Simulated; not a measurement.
## CoS2 monolayer: parallel and opposed starts

Aim: find out whether CoS2 monolayer keeps magnetic moments.

Method: LDA with U = 3.68 eV on Co d, ortho-atomic projectors; plane waves, U on orthogonalised atomic orbitals unless named otherwise, collinear spin, no spin–orbit coupling.

Most raw output is cut from this account.

## 1. The structure

The cell holds 3 atoms: 1 Co and 2 S. Cell: a = 3.210 Å, b = 3.210 Å, c = 17.539 Å, α = 90.0°, β = 90.0°, γ = 120.0°. It derives from CoS2. one layer cut from the bulk crystal, unrelaxed, 15 A of vacuum. Vacuum lies along c.

The cell comes from a database of computed structures, and need not be the one that the compound takes in experiment.

## 2. Which atoms carry moments

One run in the crystal's own cell, under LDA with U = 3.68 eV on Co d, ortho-atomic projectors, shows which elements keep a moment. Transition or f elements with 0.3 μB or more enter the spin model; moments induced on other atoms do not.

The input, input.yaml:

```yaml
crystal:
  lattice:
    - [3.209725853, 0.0, 0.0]
    - [-1.604862926, 2.779704128, 0.0]
    - [0.0, 0.0, 17.538735]
  atoms:
    - { symbol: Co, position: [0.0, 0.0, 0.5], spin: 3.0 }
    - { symbol: S, position: [0.333333333, 0.666666667, 0.572375] }
    - { symbol: S, position: [0.666666667, 0.333333333, 0.427625] }
magnetization:
  spin_polarized: true
kpoints:
  mp_grid: { grid: [9, 9, 1] }
hamiltonian:
  xc: lda
  hubbard:
    sites: [{ species: Co, l: d, u_eff: 3.68 }]
    projectors: ortho-atomic
scf:
  occupations: { method: fermi_dirac, width: 0.05 }
output:
  eigenvalues: true
```

Command:

```
dft run input.yaml --threads 4 --pin off --max-ram 8192MiB --backend cpu --events-out ev --progress --plain --runs-dir out
```

Run time: 8.3 s. Hardware: 4 threads of Intel Xeon at 2.60GHz (Ice Lake), shared host; peak memory 0.62 GiB; 29 s of CPU time.

No atom keeps a moment above 0.05 μB.

The run ends non-magnetic; no element reaches 0.3 μB.

## 3. Parallel start

The parallel start is run again with a narrower occupation width, which is kinder to small moments.

Edit input.yaml of step 2 so:

```diff
@@ -19,3 +19,3 @@
 scf:
-  occupations: { method: fermi_dirac, width: 0.05 }
+  occupations: { method: fermi_dirac, width: 0.04 }
 output:
```

The job ended after 7.1 s (4 threads; peak memory 0.62 GiB; 25 s of CPU time).

No atom keeps a moment above 0.05 μB.

The run ends non-magnetic.

## 4. Compensated q=(0,1/2,0) +− start

Some crystals lose a parallel moment but keep an opposed one, so this pattern is tried.

input.yaml, the sections that differ from step 3:

```yaml
crystal:
  lattice:
    - [3.209725853, 0.0, 0.0]
    - [-3.209725852, 5.559408256, 0.0]
    - [0.0, 0.0, 17.538735]
  atoms:
    - { symbol: Co, position: [0.0, 0.0, 0.5], spin: 3.0 }
    - { symbol: Co, position: [0.0, 0.5, 0.5], spin: -3.0 }
    - { symbol: S, position: [0.333333333, 0.3333333335, 0.572375] }
    - { symbol: S, position: [0.333333333, 0.8333333335, 0.572375] }
    - { symbol: S, position: [0.666666667, 0.1666666665, 0.427625] }
    - { symbol: S, position: [0.666666667, 0.6666666665, 0.427625] }
kpoints:
  mp_grid: { grid: [10, 5, 1] }
output:
  eigenvalues: true
  write_density: true
  write_potential: true
  elf: true
  volumetric_format: npy
# magnetization, hamiltonian, scf: as in step 3
```

Elapsed: 53 s, on 4 threads; peak memory 1.1 GiB; 3.3 min of CPU time.

No atom keeps a moment above 0.05 μB.

The run ends non-magnetic.

## 5. Outcome

```yaml
start_parallel: non-magnetic
start_compensated_q_0_1_over_2_0: non-magnetic
```

In words: CoS2 monolayer keeps no moment at this level from any start that finished.

[Logs and program files are shortened in this print: banners, set-up blocks, solver, clock and traceback lines can be left out without a mark of their own.]

[Logs are printed without paths, hosts, clocks, repeated set-up lines and the standing remarks that a program may print on its own settings, such as how far it seeks lower states.]

[Hosts, paths, dates, database ids (printed as entryN), source tags and the programs' standing remarks are cut or masked in the printed files.]

[Where a cell is said to come from a database of computed structures, the database is the Materials Project.]
